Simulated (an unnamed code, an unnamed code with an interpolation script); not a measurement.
# ThSO (P4/nmm): what limits a Wannier interpolation of GW, part 2 of 2

Wanted: errors and cost of interpolated bands of ThSO (P4/nmm) under coarser or faulty settings.

unnamed code; maximally localised Wannier functions, LDA, plane waves, PAW; PAW set soft_1. Known limits of the many-body steps: not at the basis limit; f levels unsure; no spin-orbit coupling; coarse k mesh.

So far. Step 3 (Wannier model on 4×4×4): Near the gap the model misses directly solved bands by 9.6 meV r.m.s. and by 64 meV at most in the window tested. This tests the starting bands, not the corrections carried with them. Step 5 (G0W0: 4×4×4 mesh, 441 empty bands, screening to 150 eV …): The G0W0 gap on the mesh is 2.160 eV.

## (6) G0W0: 2×2×2 mesh, 441 empty bands, screening to 150 eV, PAW set soft_1 files

Level of this step: G0W0 on LDA, plane waves, PAW; PAW set soft_1 (unnamed code).

File input.yaml:

```yaml
crystal:
  lattice:
    - [3.963, 0.0, 0.0]
    - [0.0, 3.963, 0.0]
    - [0.0, 0.0, 6.746]
  atoms:
    - { symbol: Th, position: [0.0, 0.5, 0.2] }
    - { symbol: Th, position: [0.5, 0.0, 0.8] }
    - { symbol: S, position: [0.0, 0.5, 0.647] }
    - { symbol: S, position: [0.5, 0.0, 0.353] }
    - { symbol: O, position: [0.0, 0.0, 0.0] }
    - { symbol: O, position: [0.5, 0.5, 0.0] }
kpoints:
  mp_grid: { grid: [2, 2, 2] }
hamiltonian:
  xc: lda
  pseudopotentials: { kind: paw, paw: { folder: soft_1 }, xc_functional: pbe }
scf:
  occupations: { method: fixed }
gw:
  n_empty_bands: 441
  ecut_chi: 150.0
  qp_bands: [v12, c8]
  screening: { model: contour_deformation }
```

On the command line:

```sh
dft run input.yaml --threads 8 --pin off --max-ram 18432MiB --backend cpu --events-out ev --progress --plain --runs-dir out
```

Numbers of over 12 decimals in the logs are rounded to 6 here.

The program printed:

```text
[...]
Crystal: 6 atoms, lattice volume = 105.948 Å³
Basis set: ecut = 420 eV, 2079 PW (Γ)
Bands: 30, of which v1, the nominal top of the filled ones, is band 24 counted from 1 (23 counted from 0)
Symmetry: 16 space group operations
[...]
k-points: 6 of 8
[...]
5    24     11.0888   -20.5623     2.7711   -17.3606  0.7535    10.6552    10.6582  root
[...]
5    29     15.3624   -15.8979    -7.7317   -25.8591  0.7332    17.7711    17.5920  root ?
     5    30     15.3624   -15.8979    -7.7317   -25.8591  0.7332    17.7711    17.5920  root ?
     5    31     15.6966   -15.6360    -8.3055   -26.1444  0.7189    18.1043    17.8995  root ?
     5    32     15.6966   -15.6360    -8.3055   -26.1444  0.7189    18.1043    17.8995  root ?
[key lines of the parts left out:]
SCF converged after 8 iterations
Free energy (F): -28616.774690 eV
Fermi energy:    12.217429 eV
```

The job ended after 31 s (8 threads of AMD EPYC 7B13 (Zen 3), shared host; peak memory 2.2 GiB; 3.7 min of CPU time).

The G0W0 gap on the mesh is 2.036 eV.

## (7) G0W0: 4×4×4 mesh, 205 empty bands, screening to 90 eV, PAW set soft_1 files

input.yaml, as its differences from that of step 6:

```diff
@@ -13,3 +13,3 @@
 kpoints:
-  mp_grid: { grid: [2, 2, 2] }
+  mp_grid: { grid: [4, 4, 4] }
 hamiltonian:
@@ -20,4 +20,4 @@
 gw:
-  n_empty_bands: 441
-  ecut_chi: 150.0
+  n_empty_bands: 205
+  ecut_chi: 90
   qp_bands: [v12, c8]
```

The program printed:

```text
[...]
Crystal: 6 atoms, lattice volume = 105.948 Å³
Basis set: ecut = 420 eV, 2079 PW (Γ)
Bands: 30, of which v1, the nominal top of the filled ones, is band 24 counted from 1 (23 counted from 0)
Symmetry: 16 space group operations
[...]
k-points: 18 of 64
[...]
17    24     11.0614   -20.4890     2.9080   -17.3554  0.7632    10.8352    10.8358  root
[...]
17    29     15.3592   -15.9313    -7.3968   -25.8513  0.7425    18.0836    17.8825  root ?
    17    30     15.3592   -15.9313    -7.3968   -25.8513  0.7425    18.0836    17.8825  root ?
    17    31     15.6996   -15.6421    -8.0537   -26.1727  0.7261    18.4165    18.1766  root ?
    17    32     15.6996   -15.6421    -8.0537   -26.1727  0.7261    18.4165    18.1766  root ?
[key lines of the parts left out:]
SCF converged after 8 iterations
Free energy (F): -28617.051105 eV
Fermi energy:    12.188135 eV
```

Wall time 100 s (8 threads); peak memory 1.2 GiB; 12 min of CPU time.

The G0W0 gap on the mesh is 2.036 eV.

## (8) G0W0: 4×4×4 mesh, 441 empty bands, screening to 150 eV, plasmon pole, PAW set soft_1 files

input.yaml, as its differences from that of step 7:

```diff
@@ -20,5 +20,5 @@
 gw:
-  n_empty_bands: 205
-  ecut_chi: 90
+  n_empty_bands: 441
+  ecut_chi: 150.0
   qp_bands: [v12, c8]
-  screening: { model: contour_deformation }
+  screening: { model: godby_needs }
```

The program printed:

```text
[...]
Crystal: 6 atoms, lattice volume = 105.948 Å³
Basis set: ecut = 420 eV, 2079 PW (Γ)
Bands: 30, of which v1, the nominal top of the filled ones, is band 24 counted from 1 (23 counted from 0)
Symmetry: 16 space group operations
[...]
k-points: 18 of 64
[...]
0    20     10.2533   -18.4411     2.2551   -15.6177  0.7898     9.6817     9.6849  root
[...]
17    29     15.3592   -15.9313    -7.3109   -25.8513  0.7821    18.0248    17.9684  root
    17    30     15.3592   -15.9313    -7.3109   -25.8513  0.7821    18.0248    17.9684  root
    17    31     15.6996   -15.6421    -7.8501   -26.1727  0.7774    18.4285    18.3802  root
    17    32     15.6996   -15.6421    -7.8501   -26.1727  0.7774    18.4285    18.3802  root
[key lines of the parts left out:]
SCF converged after 8 iterations
Free energy (F): -28617.051105 eV
Fermi energy:    12.188135 eV
```

Run time: 9.7 min. Hardware: 8 threads; peak memory 3 GiB; 74 min of CPU time.

The G0W0 gap on the mesh is 2.135 eV.

## (9) Interpolated results

Times are wall times on 8 threads of AMD EPYC 7B13 (Zen 3), shared host, good to a factor of about two.

```tsv
GW mesh	empty bands	cutoff (eV)	frequency	gap on mesh (eV)	gap over zone (eV)	direct gap (eV)	valence width (eV)	GW time
4×4×4	441	150	contour deformation	2.160	2.160	2.160	5.676	7.8 min
2×2×2	441	150	contour deformation	2.036	2.073	2.073	5.666	31 s
4×4×4	205	90	contour deformation	2.036	2.036	2.036	5.779	100 s
4×4×4	441	150	plasmon pole	2.135	2.135	2.135	5.818	9.7 min
```

## (10) What came out

- 4×4×4 mesh, 441 empty bands, screening to 150 eV, PAW set soft_1 files: 2.16 eV
- 2×2×2 mesh, 441 empty bands, screening to 150 eV, PAW set soft_1 files: 2.07 eV
- 4×4×4 mesh, 205 empty bands, screening to 90 eV, PAW set soft_1 files: 2.04 eV
- 4×4×4 mesh, 441 empty bands, screening to 150 eV, plasmon pole, PAW set soft_1 files: 2.13 eV

**Reading.** The largest change, −0.12 eV in the gap over the zone, comes with 4×4×4 mesh, 205 empty bands, screening to 90 eV, PAW set soft_1 files. The first run is a reference, not a converged one, and where a row moves several settings no single cause can be named. Rows on another GW mesh add that mesh's corrections to the bands of the one model. Coarser Wannier mesh (4×4×4): the miss near the gap goes from under 1 (the model on 8×8×8) to 10 meV and the total spread from 51.6 to 47.5 Å². With 2×2×2 mesh, 441 empty bands, screening to 150 eV, PAW set soft_1 files the gap over the zone moves by −0.09 eV and that on the mesh by −0.12 eV. With 4×4×4 mesh, 205 empty bands, screening to 90 eV, PAW set soft_1 files the gap over the zone moves by −0.12 eV and that on the mesh by −0.12 eV. With 4×4×4 mesh, 441 empty bands, screening to 150 eV, plasmon pole, PAW set soft_1 files the gap over the zone moves by −0.03 eV and that on the mesh by −0.02 eV. Gaps over the zone and on the mesh differ where an edge lies off the mesh, or where a GW run starts from another density: the starting gap over the zone is 0.835 eV, on the GW meshes it is 0.835 eV and 0.798 eV. The 4×4×4 mesh is coarse for this cell (its supercell is 16 Å along the shortest edge). The RPA ε∞ on it, from the LDA start, is 6.87 and 7.63; such meshes misread the long-range screening, most where the gap is narrow. The compound holds f electrons or empty f levels, where one-shot G0W0 is unsure. The many-body steps are scalar-relativistic: spin-orbit coupling is not in them.

[Paths, hosts, dates, memory and timing lines, banners, echoed tables and standing remarks are left out of the program output.]

[Logs are printed without paths, hosts, clocks, repeated set-up lines and the standing remarks that a program may print on its own settings, such as how far it seeks lower states.]

[Runs of the session that timed out or met a known fault of the program may be left out.]

[Hosts, paths, dates, database ids (printed as entryN), source tags and the programs' standing remarks are cut or masked in the printed files.]
